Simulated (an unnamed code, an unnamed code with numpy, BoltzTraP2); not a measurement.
# Carriers in MnO2, part 3 of 4

Wanted: the gap, valleys, effective masses and constant-relaxation-time transport of MnO2.

unnamed code; DFT LDA+U, scalar-relativistic, plane waves, PAW.

So far, gap on the ground-state mesh (eV): step 2 (a first look on a coarse mesh) 1.85; step 3 (relaxing the structure) 1.74; step 4 (tight relaxation) 1.74; step 5 (bands over the whole zone) 1.74. The relaxed cell has a = 2.850, c = 4.360 Å (conventional setting).

**6. Search between mesh points**

An extremum need not lie on a mesh point. Small steps around each candidate give slope and curvature, and a Newton step moves towards the true extremum.

Contents of input.yaml:

```yaml
crystal:
  lattice:
    - [2.8498756713, 0.0, 0.0]
    - [-1.4249378357, 2.468064729, 0.0]
    - [0.0, 0.0, 4.3601789482]
  atoms:
    - { symbol: Mn, position: [0.0, 0.0, 0.5], spin: 2.98 }
    - { symbol: O, position: [0.6666666667, 0.3333333333, 0.2856320059] }
    - { symbol: O, position: [0.3333333333, 0.6666666667, 0.7143679941] }
kpoints:
  mp_grid: { grid: [12, 12, 6] }
hamiltonian:
  xc: lda
  hubbard: { sites: [{ species: Mn, l: d, u_eff: 3.9 }] }
scf:
  occupations: { method: gaussian, width: 0.01 }
  n_extra_bands: 9
output:
  eigenvalues: true
  populations: true
  eigenstates:
    kpoints:
      - [0.0, 0.277777778, 0.3]
      - [0.032075015, 0.26174027, 0.3]
      - [0.0, 0.305555556, 0.3]
      - [0.0, 0.277777778, 0.3490733]
      - [0.022680461, 0.286079403, 0.3]
      - [0.022680461, 0.246795692, 0.3]
      - [0.022680461, 0.266437547, 0.334700064]
      - [0.022680461, 0.266437547, 0.265299936]
      [... 68 more points cut here ...]
magnetization:
  spin_polarized: true
checkpoint:
  read: start.run
  write: ck
  compress: false
  write_wavefunctions: false
  write_every: 100000
```

Run with:

```
dft run input.yaml --threads 2 --pin off --max-ram 5120MiB --backend cpu --events-out ev --progress --plain --runs-dir out
```

Numbers of over 12 decimals in the logs are rounded to 6 here.

The program printed:

```text
[...]
Crystal: 3 atoms, lattice volume = 30.668 Å³
Basis set: ecut = 420 eV, 591 PW (Γ)
Bands: 23, of which v1, the nominal top of the filled ones, is band 14 counted from 1 (13 counted from 0)
Symmetry: 12 space group operations
[...]
k-points: 100 of 864
[...]
SCF iter   2: F=-4948.877287 eV  HF=-4948.877287 eV  |F-HF|=4.27e-11  |Δ(HF+E_count)|=   1.58e-8  Δρ=2.44e-7 (↑2.05e-7 ↓2.44e-7)  dr2=4.97e-11  dr2_m=1.95e-13  M=3.000 μB ∫|m|=3.367 μB  ethr=1.00e-12  ⟨swp⟩=5.0  Hψ=14258  notcnv=0
SCF 1 converged in 2 iterations: F = -4948.877287 eV  dr2 = 4.97e-11
[...]
SCF converged after 2 iterations
Magnetization: 3.0000 μB (15.0000 up, 12.0000 down)
Absolute magnetization: 3.3689 μB (∫|ρ↑−ρ↓|, with the PAW one-centre terms)
[...]
Per-site moments (μB) at R_I (Å): [(2.712992, 0.780584), (-0.074489, 0.780584), (-0.074489, 0.780584)]
Free energy (F): -4948.877287 eV
[...]
Internal energy: -4948.877287 eV  (E = F + TS)
E sigma→0 (E₀):  -4948.877287 eV
Fermi energy:    8.909886 eV
[...]
--- Band table (eV; the first three rows and the last of 200) ---
  k-point 0 ↑: bands = [... 10 lower, 4.3237, 7.2262, 7.2404, 7.2404, 7.7422, 11.2263, 11.2263, 15.7729, ... 5 higher]
  k-point 1 ↑: bands = [... 10 lower, 4.3204, 6.8880, 7.2199, 7.2199, 7.8068, 11.2496, 11.2496, 16.1552, ... 5 higher]
  k-point 2 ↑: bands = [... 10 lower, 4.3140, 6.2745, 7.1804, 7.1804, 7.8505, 11.2962, 11.2962, 17.0740, ... 5 higher]
  k-point 99 ↓: bands = [... 10 lower, 6.0081, 6.0081, 10.9015, 11.4329, 11.4329, 12.7931, 12.7931, 20.9324, ... 5 higher]
Occupation matrices written to <dir>
--- Löwdin populations: 3 sites ---
  site symbol       q [e]    m [muB]
     0     Mn     13.6107     3.1097
     1      O      6.6335    -0.0665
     2      O      6.6335    -0.0665
  spilling = 0.004529 (of n_electrons = 27.000000)
```

Wall time 5 s (2 threads of Arm Neoverse V2, shared host); peak memory 0.4 GiB; 9.4 s of CPU time.

The cell carries a net spin moment of 3.00 μB and an absolute one of 3.37 μB.

**7. Locating the extrema**

input.yaml, the sections that differ from step 6:

```yaml
output:
  eigenvalues: true
  populations: true
  eigenstates:
    kpoints:
      - [0.0, 0.296092789, 0.312905224]
      - [0.010691672, 0.290746953, 0.312905224]
      - [0.0, 0.305352048, 0.312905224]
      - [0.0, 0.296092789, 0.329262991]
      - [0.007560154, 0.298859997, 0.312905224]
      - [0.007560154, 0.285765427, 0.312905224]
      - [0.007560154, 0.292312712, 0.324471912]
      - [0.007560154, 0.292312712, 0.301338536]
      [... 68 more points cut here ...]
# crystal, kpoints, hamiltonian, scf, magnetization, checkpoint: as in step 6
```

The program printed:

```text
[...]
Crystal: 3 atoms, lattice volume = 30.668 Å³
Basis set: ecut = 420 eV, 591 PW (Γ)
Bands: 23, of which v1, the nominal top of the filled ones, is band 14 counted from 1 (13 counted from 0)
Symmetry: 12 space group operations
[...]
k-points: 100 of 864
[...]
k-point 2 ↑: bands = [... 10 lower, 4.3140, 6.2745, 7.1804, 7.1804, 7.8505, 11.2962, 11.2962, 17.0740, ... 5 higher]
  k-point 99 ↓: bands = [... 10 lower, 6.0081, 6.0081, 10.9015, 11.4329, 11.4329, 12.7931, 12.7931, 20.9324, ... 5 higher]
Occupation matrices written to <dir>
--- Löwdin populations: 3 sites ---
  site symbol       q [e]    m [muB]
     0     Mn     13.6107     3.1097
     1      O      6.6335    -0.0665
     2      O      6.6335    -0.0665
  spilling = 0.004529 (of n_electrons = 27.000000)
[key lines of the parts left out:]
SCF converged after 2 iterations
Magnetization: 3.0000 μB (15.0000 up, 12.0000 down)
Free energy (F): -4948.877287 eV
Fermi energy:    8.909886 eV
```

It took 5 s on 2 threads; peak memory 0.39 GiB.

The cell carries a net spin moment of 3.00 μB and an absolute one of 3.37 μB.

**8. Curvature at the band edges**

The curvature is taken from levels at small steps around each extremum, in 13 directions and at two step lengths.

input.yaml, the sections that differ from step 7:

```yaml
output:
  eigenvalues: true
  populations: true
  eigenstates:
    kpoints:
      - [0.0, 0.296150691, 0.310992184]
      - [0.003628574, 0.294336404, 0.310992184]
      - [0.0, 0.299293129, 0.310992184]
      - [0.0, 0.296150691, 0.316543736]
      - [0.00256579, 0.297089835, 0.310992184]
      - [0.00256579, 0.292645757, 0.310992184]
      - [0.00256579, 0.294867796, 0.314917724]
      - [0.00256579, 0.294867796, 0.307066644]
      [... 257 more points cut here ...]
# crystal, kpoints, hamiltonian, scf, magnetization, checkpoint: as in step 7
```

The program printed:

```text
[...]
Crystal: 3 atoms, lattice volume = 30.668 Å³
Basis set: ecut = 420 eV, 591 PW (Γ)
Bands: 23, of which v1, the nominal top of the filled ones, is band 14 counted from 1 (13 counted from 0)
Symmetry: 12 space group operations
[...]
k-points: 100 of 864
[...]
SCF iter   2: F=-4948.877287 eV  HF=-4948.877287 eV  |F-HF|=4.27e-11  |Δ(HF+E_count)|=   1.58e-8  Δρ=2.44e-7 (↑2.05e-7 ↓2.44e-7)  dr2=4.97e-11  dr2_m=1.95e-13  M=3.000 μB ∫|m|=3.367 μB  ethr=1.00e-12  ⟨swp⟩=5.0  Hψ=14258  notcnv=0
SCF 1 converged in 2 iterations: F = -4948.877287 eV  dr2 = 4.97e-11
[...]
SCF converged after 2 iterations
Magnetization: 3.0000 μB (15.0000 up, 12.0000 down)
Absolute magnetization: 3.3689 μB (∫|ρ↑−ρ↓|, with the PAW one-centre terms)
[...]
Per-site moments (μB) at R_I (Å): [(2.712992, 0.780584), (-0.074489, 0.780584), (-0.074489, 0.780584)]
Free energy (F): -4948.877287 eV
[...]
Internal energy: -4948.877287 eV  (E = F + TS)
E sigma→0 (E₀):  -4948.877287 eV
Fermi energy:    8.909886 eV
[...]
--- Band table (eV; the first three rows and the last of 200) ---
  k-point 0 ↑: bands = [... 10 lower, 4.3237, 7.2262, 7.2404, 7.2404, 7.7422, 11.2263, 11.2263, 15.7729, ... 5 higher]
  k-point 1 ↑: bands = [... 10 lower, 4.3204, 6.8880, 7.2199, 7.2199, 7.8068, 11.2496, 11.2496, 16.1552, ... 5 higher]
  k-point 2 ↑: bands = [... 10 lower, 4.3140, 6.2745, 7.1804, 7.1804, 7.8505, 11.2962, 11.2962, 17.0740, ... 5 higher]
  k-point 99 ↓: bands = [... 10 lower, 6.0081, 6.0081, 10.9015, 11.4329, 11.4329, 12.7931, 12.7931, 20.9324, ... 5 higher]
Occupation matrices written to <dir>
--- Löwdin populations: 3 sites ---
  site symbol       q [e]    m [muB]
     0     Mn     13.6107     3.1097
     1      O      6.6335    -0.0665
     2      O      6.6335    -0.0665
  spilling = 0.004529 (of n_electrons = 27.000000)
```

It took 9.1 s on 2 threads; peak memory 0.45 GiB.

This step gave:

| Property | Result |
| --- | --- |
| gap | 1.664 eV |
| least direct gap at the extrema | 1.855 eV |

Principal masses from central differences at 0.008 and 0.03 1/Å; none where several bands meet, where no mass tensor could be fitted or where the gap at the point is too small for a parabola. Band extrema:

| band | point | k1 | k2 | k3 | valleys in the zone | degeneracy | E - E_VBM (eV) | direct gap there (eV) | m1 (m_e) | m2 (m_e) | m3 (m_e) | DOS mass of one valley (m_e) | conductivity mass (m_e) | non-parabolicity (1/eV) |
| --- | --- | --- | --- | --- | --- | --- | --- | --- | --- | --- | --- | --- | --- | --- |
| conduction | (0,0.3,0.31) | 0 | 0.2962 | 0.311 | 6 | 1 | 1.664 | 1.855 | 0.487 | 1.07 | 1.1 | 0.828 | 0.768 | - |
| conduction | Γ-K 0.89 | 0.2966 | 0.2966 | 0 | 6 | 1 | 2.094 | 2.837 | 0.742 | 4.77 | 9.36 | 3.21 | 1.8 | - |
| conduction | A | 0 | 0 | -0.5 | 1 | 2 | 2.388 | 2.576 | - | - | - | - | - | - |
| valence | (0.04,0.11,0.48) | 0.0392 | 0.1071 | 0.4779 | 12 | 1 | 0 | 2.564 | - | - | - | - | - | - |
| valence | (0,0.2,0.18) | 0 | 0.1989 | 0.1805 | 6 | 1 | -0.0039 | 2.162 | 1.85 | 2.79 | 5.22 | 3 | 2.75 | - |

Cartesian directions of the cell. Directional masses, by row:

| band | point | branch from the edge | offset from the edge (eV) | m along 100 (m_e) | m along 010 (m_e) | m along 001 (m_e) | m along 110 (m_e) | m along 101 (m_e) | m along 011 (m_e) | m along 111 (m_e) |
| --- | --- | --- | --- | --- | --- | --- | --- | --- | --- | --- |
| conduction | (0,0.3,0.31) | 1 | 0 | 1.06 | 0.486 | 1.09 | 0.669 | 1.08 | 0.654 | 0.749 |
| conduction | Γ-K 0.89 | 1 | 0 | 1.12 | 2.29 | 3.16 | 3.84 | 0.968 | 6.73 | 2.41 |
| conduction | A | 1 | 0 | 1.82 | 1.83 | - | 1.82 | 3.55 | 3.82 | 2.59 |
| conduction | A | 2 | 0 | 1.01 | 1.01 | - | 1.01 | 1.98 | 1.91 | 1.53 |
| valence | (0.04,0.11,0.48) | 1 | 0 | 15.3 | 1.16 | 14.4 | 1.47 | 23.7 | 1.99 | 1.98 |
| valence | (0,0.2,0.18) | 1 | 0 | 5.07 | 2.25 | 2.26 | 3.07 | 3.22 | 1.88 | 2.3 |

The refined gap is 1.664 eV, 73 meV under the value on the ground-state mesh, which misses an extremum.

**9. Transport from the interpolated bands**

Boltzmann transport with one relaxation time: doping only moves the chemical potential, and τ drops out of the Seebeck and Hall coefficients.

This step: DFT LDA+U, scalar-relativistic, plane waves, PAW (unnamed code with numpy post-processing).

Numbers from this step:

```
hole density-of-states mass at 300 K     : 12.9 m_e, all valleys
electron density-of-states mass at 300 K : 1.8 m_e, all valleys; rough where light
gap used                                 : 1.664 eV
```

Rigid bands, constant relaxation time; rows that the mesh does not resolve are left out; y agrees with x. Transport, by row, the first 40 of 48 rows:

| T (K) | doping (cm^-3, + holes) | mu - E_VBM (eV) | S x (uV/K) | S z (uV/K) | sigma/tau x (1/(Ω m s)) | sigma/tau z (1/(Ω m s)) | kappa_e/tau x (W/(m K s)) | kappa_e/tau z (W/(m K s)) | S² sigma/tau x (W/(m K² s)) | S² sigma/tau z (W/(m K² s)) | R_H, B along z (cm³/C) | Lorenz number (1e-8 V²/K²) | conductivity mass (m_e) | minority/majority carriers | mean S with tau ~ 1/DOS (uV/K) |
| --- | --- | --- | --- | --- | --- | --- | --- | --- | --- | --- | --- | --- | --- | --- | --- |
| 300 | -1.00e21 | 1.837 | -59.9 | -59.3 | 3.08e19 | 1.81e19 | 2.12e14 | 1.25e14 | 1.10e11 | 6.36e10 | -0.00513 | 2.29 | 1.06 | 1.60e-31 | -21.4 |
| 300 | -3.00e20 | 1.742 | -113.6 | -112.2 | 1.06e19 | 6.30e18 | 6.66e13 | 3.96e13 | 1.36e11 | 7.94e10 | -0.0177 | 2.1 | 0.924 | 2.10e-29 | -70 |
| 300 | -1.00e20 | 1.69 | -186.4 | -184.8 | 3.70e18 | 2.23e18 | 2.17e13 | 1.29e13 | 1.29e11 | 7.61e10 | -0.0534 | 1.95 | 0.878 | 4.70e-28 | -137.5 |
| 300 | -3.00e19 | 1.65 | -281 | -279.3 | 1.13e18 | 6.84e17 | 6.37e12 | 3.82e12 | 8.94e10 | 5.34e10 | -0.178 | 1.87 | 0.86 | 7.50e-27 | -228.7 |
| 300 | -1.00e19 | 1.619 | -372.9 | -371.2 | 3.80e17 | 2.30e17 | 2.11e12 | 1.26e12 | 5.28e10 | 3.16e10 | -0.535 | 1.85 | 0.855 | 7.50e-26 | -319.3 |
| 300 | -3.00e18 | 1.586 | -475.7 | -473.9 | 1.14e17 | 6.91e16 | 6.30e11 | 3.78e11 | 2.58e10 | 1.55e10 | -1.78 | 1.84 | 0.853 | 8.70e-25 | -421.6 |
| 300 | -1.00e18 | 1.558 | -570.1 | -568.2 | 3.81e16 | 2.30e16 | 2.10e11 | 1.26e11 | 1.24e10 | 7.44e9 | -5.36 | 1.83 | 0.852 | 7.90e-24 | -515.9 |
| 300 | -1.00e17 | 1.498 | -768.3 | -766.5 | 3.81e15 | 2.30e15 | 2.10e10 | 1.26e10 | 2.25e9 | 1.35e9 | -53.6 | 1.83 | 0.852 | 8.00e-22 | -714.1 |
| 300 | 1.00e17 | 0.2421 | 979.9 | 992 | 1.12e15 | 4.11e14 | 4.57e9 | 1.61e9 | 1.08e9 | 4.04e8 | 13.7 | 1.35 | 3.18 | 8.00e-22 | 992.1 |
| 300 | 1.00e18 | 0.1826 | 781.5 | 793.6 | 1.12e16 | 4.11e15 | 4.57e10 | 1.61e10 | 6.86e9 | 2.59e9 | 1.37 | 1.35 | 3.18 | 8.00e-24 | 793.7 |
| 300 | 3.00e18 | 0.1542 | 686.8 | 698.9 | 3.37e16 | 1.23e16 | 1.37e11 | 4.82e10 | 1.59e10 | 6.02e9 | 0.455 | 1.35 | 3.18 | 8.80e-25 | 699.1 |
| 300 | 1.00e19 | 0.123 | 583.1 | 595.1 | 1.12e17 | 4.11e16 | 4.58e11 | 1.61e11 | 3.82e10 | 1.45e10 | 0.137 | 1.35 | 3.18 | 7.90e-26 | 595.3 |
| 300 | 3.00e19 | 0.0944 | 488.4 | 500.3 | 3.37e17 | 1.23e17 | 1.38e12 | 4.84e11 | 8.04e10 | 3.09e10 | 0.0456 | 1.35 | 3.18 | 8.70e-27 | 500.8 |
| 300 | 1.00e20 | 0.0625 | 384.6 | 396.1 | 1.12e18 | 4.13e17 | 4.61e12 | 1.63e12 | 1.66e11 | 6.47e10 | 0.0137 | 1.36 | 3.18 | 7.60e-28 | 397.3 |
| 300 | 3.00e20 | 0.032 | 289.8 | 300.2 | 3.36e18 | 1.25e18 | 1.41e13 | 5.00e12 | 2.82e11 | 1.13e11 | 0.00461 | 1.38 | 3.18 | 7.80e-29 | 303.4 |
| 300 | 1.00e21 | -0.0071 | 185.7 | 192.7 | 1.12e19 | 4.27e18 | 4.95e13 | 1.81e13 | 3.84e11 | 1.59e11 | 0.0014 | 1.47 | 3.18 | 5.20e-30 | 202.2 |
| 600 | -1.00e21 | 1.816 | -114.8 | -115 | 2.84e19 | 1.68e19 | 3.52e14 | 2.11e14 | 3.74e11 | 2.21e11 | -0.00506 | 2.08 | 1.15 | 1.30e-15 | -52.7 |
| 600 | -3.00e20 | 1.71 | -191.3 | -190.4 | 9.56e18 | 5.68e18 | 1.11e14 | 6.63e13 | 3.50e11 | 2.06e11 | -0.0175 | 1.93 | 1.02 | 3.30e-14 | -129.1 |
| 600 | -1.00e20 | 1.638 | -276.3 | -275 | 3.31e18 | 1.97e18 | 3.70e13 | 2.22e13 | 2.53e11 | 1.49e11 | -0.0531 | 1.86 | 0.983 | 4.00e-13 | -213.3 |
| 600 | -3.00e19 | 1.57 | -376.3 | -375 | 1.01e18 | 6.01e17 | 1.11e13 | 6.64e12 | 1.43e11 | 8.45e10 | -0.177 | 1.84 | 0.969 | 5.00e-12 | -312.9 |
| 600 | -1.00e19 | 1.512 | -469.9 | -468.6 | 3.37e17 | 2.01e17 | 3.70e12 | 2.21e12 | 7.45e10 | 4.42e10 | -0.533 | 1.83 | 0.965 | 4.60e-11 | -406.3 |
| 600 | -3.00e18 | 1.449 | -573.3 | -571.9 | 1.01e17 | 6.05e16 | 1.11e12 | 6.64e11 | 3.33e10 | 1.98e10 | -1.78 | 1.82 | 0.964 | 5.20e-10 | -509.6 |
| 600 | -1.00e18 | 1.392 | -667.9 | -666.5 | 3.38e16 | 2.02e16 | 3.70e11 | 2.21e11 | 1.51e10 | 8.96e9 | -5.33 | 1.82 | 0.963 | 4.70e-9 | -604.2 |
| 600 | -1.00e17 | 1.273 | -866.2 | -864.8 | 3.38e15 | 2.02e15 | 3.70e10 | 2.21e10 | 2.54e9 | 1.51e9 | -53.3 | 1.82 | 0.963 | 4.70e-7 | -802.5 |
| 600 | 1.00e17 | 0.5193 | 1027 | 1035 | 1.09e15 | 4.27e14 | 8.36e9 | 3.64e9 | 1.15e9 | 4.57e8 | 12.8 | 1.3 | 3.23 | 4.70e-7 | 1051 |
| 600 | 1.00e18 | 0.4003 | 828.7 | 836.2 | 1.09e16 | 4.27e15 | 8.35e10 | 3.63e10 | 7.51e9 | 2.98e9 | 1.28 | 1.3 | 3.23 | 4.70e-9 | 853 |
| 600 | 3.00e18 | 0.3434 | 734.1 | 741.5 | 3.28e16 | 1.28e16 | 2.51e11 | 1.09e11 | 1.77e10 | 7.04e9 | 0.426 | 1.3 | 3.23 | 5.20e-10 | 758.4 |
| 600 | 1.00e19 | 0.2811 | 630.3 | 637.8 | 1.09e17 | 4.27e16 | 8.36e11 | 3.64e11 | 4.34e10 | 1.74e10 | 0.128 | 1.3 | 3.23 | 4.70e-11 | 654.6 |
| 600 | 3.00e19 | 0.2241 | 535.6 | 543 | 3.28e17 | 1.28e17 | 2.51e12 | 1.09e12 | 9.41e10 | 3.78e10 | 0.0426 | 1.3 | 3.23 | 5.20e-12 | 559.9 |
| 600 | 1.00e20 | 0.161 | 431.7 | 439.1 | 1.09e18 | 4.27e17 | 8.40e12 | 3.66e12 | 2.04e11 | 8.24e10 | 0.0128 | 1.31 | 3.24 | 4.60e-13 | 456.1 |
| 600 | 3.00e20 | 0.1019 | 336.6 | 343.9 | 3.27e18 | 1.28e18 | 2.55e13 | 1.12e13 | 3.71e11 | 1.52e11 | 0.00423 | 1.32 | 3.24 | 4.90e-14 | 361.2 |
| 600 | 1.00e21 | 0.0311 | 231.6 | 238.6 | 1.09e19 | 4.29e18 | 8.87e13 | 3.96e13 | 5.83e11 | 2.44e11 | 0.00125 | 1.39 | 3.25 | 3.70e-15 | 256.6 |
| 900 | -1.00e21 | 1.78 | -160.2 | -160.5 | 2.52e19 | 1.49e19 | 4.21e14 | 2.46e14 | 6.46e11 | 3.84e11 | -0.00502 | 1.85 | 1.3 | 3.60e-10 | -86.2 |
| 900 | -3.00e20 | 1.656 | -247.1 | -246.9 | 8.34e18 | 4.95e18 | 1.34e14 | 7.94e13 | 5.09e11 | 3.01e11 | -0.0174 | 1.79 | 1.17 | 5.90e-9 | -174.3 |
| 900 | -1.00e20 | 1.56 | -336.2 | -335.7 | 2.87e18 | 1.70e18 | 4.55e13 | 2.70e13 | 3.24e11 | 1.92e11 | -0.0529 | 1.76 | 1.14 | 6.10e-8 | -263.6 |
| 900 | -3.00e19 | 1.463 | -437.8 | -437.3 | 8.71e17 | 5.17e17 | 1.37e13 | 8.13e12 | 1.67e11 | 9.89e10 | -0.177 | 1.75 | 1.12 | 7.10e-7 | -365.3 |
| 900 | -1.00e19 | 1.377 | -531.9 | -531.3 | 2.91e17 | 1.73e17 | 4.58e12 | 2.72e12 | 8.24e10 | 4.88e10 | -0.531 | 1.75 | 1.12 | 6.40e-6 | -459.4 |
| 900 | -3.00e18 | 1.283 | -635.4 | -634.8 | 8.74e16 | 5.20e16 | 1.39e12 | 8.20e11 | 3.53e10 | 2.09e10 | -1.77 | 1.76 | 1.12 | 7.20e-5 | -562.9 |
| 900 | -1.00e18 | 1.198 | -729.4 | -729 | 2.92e16 | 1.73e16 | 4.90e11 | 2.85e11 | 1.55e10 | 9.22e9 | -5.3 | 1.85 | 1.12 | 6.50e-4 | -657.4 |
| 900 | -1.00e17 | 1.024 | -877.2 | -890.4 | 3.16e15 | 1.87e15 | 3.35e11 | 1.49e11 | 2.43e9 | 1.48e9 | -47.9 | 11.1 | - | 0.058 | -841.4 |

Mean of the diagonal. Seebeck coefficient against p-type doping:

| p-type doping (cm^-3) | 300 K (μV/K) | 600 K (μV/K) | 900 K (μV/K) |
| --- | --- | --- | --- |
| 1.0e17 | 984 | 1030 | 717 |
| 1.0e18 | 786 | 831 | 856 |
| 3.0e18 | 691 | 736 | 766 |
| 1.0e19 | 587 | 633 | 663 |
| 3.0e19 | 492 | 538 | 568 |
| 1.0e20 | 388 | 434 | 464 |
| 3.0e20 | 293 | 339 | 369 |
| 1.0e21 | 188 | 234 | 265 |

The density of states has structure finer than the step of the table below, so its rows give means over 0.1 eV, whole bins alone (the curve runs from -1.5 to 3.16 eV). Peaks (eV: height): -0.80: 4.19, -0.04: 1.58, 2.44: 2.92, 2.86: 4.69.

Table of density of states by energy, zero at the valence-band maximum; means over each step:

energy (eV), density of states (states/eV/cell) and a bar:
```
     -1.4       2.65 ##################
     -1.3       2.48 #################
     -1.2       2.40 ################
     -1.1       2.70 ##################
     -1.0       3.00 ####################
     -0.9       3.29 ######################
     -0.8       3.85 ##########################
     -0.7       1.89 #############
     -0.6       1.27 #########
     -0.5       1.10 #######
     -0.4       1.01 #######
     -0.3       0.95 ######
     -0.2       0.81 #####
     -0.1       1.25 ########
      0.0       0.73 #####
      0.1       0.00 
      0.2       0.00 
      0.3       0.00 
      0.4       0.00 
      0.5       0.00 
      0.6       0.00 
      0.7       0.00 
      0.8       0.00 
      0.9       0.00 
      1.0       0.00 
      1.1       0.00 
      1.2       0.00 
      1.3       0.00 
      1.4       0.00 
      1.5       0.00 
      1.6       0.00 
      1.7       0.09 #
      1.8       0.24 ##
      1.9       0.43 ###
      2.0       0.70 #####
      2.1       1.25 ########
      2.2       1.72 ############
      2.3       2.19 ###############
      2.4       2.59 #################
      2.5       2.22 ###############
      2.6       2.94 ####################
      2.7       4.10 ###########################
      2.8       4.48 ##############################
      2.9       4.34 #############################
      3.0       3.33 ######################
      3.1       3.69 #########################
```

Settings: bands on 18×18×10 points, 1873 star functions (5 a point), sums on 96×96×55; no shift of the gap.

(Continued in part 4 of 4.)

[Launcher and loader lines and one remark on files are left out of these logs.]

[Logs are printed without paths, hosts, clocks, repeated set-up lines and the standing remarks that a program may print on its own settings, such as how far it seeks lower states.]

[Hosts, paths, dates, database ids (printed as entryN), source tags and the programs' standing remarks are cut or masked in the printed files.]
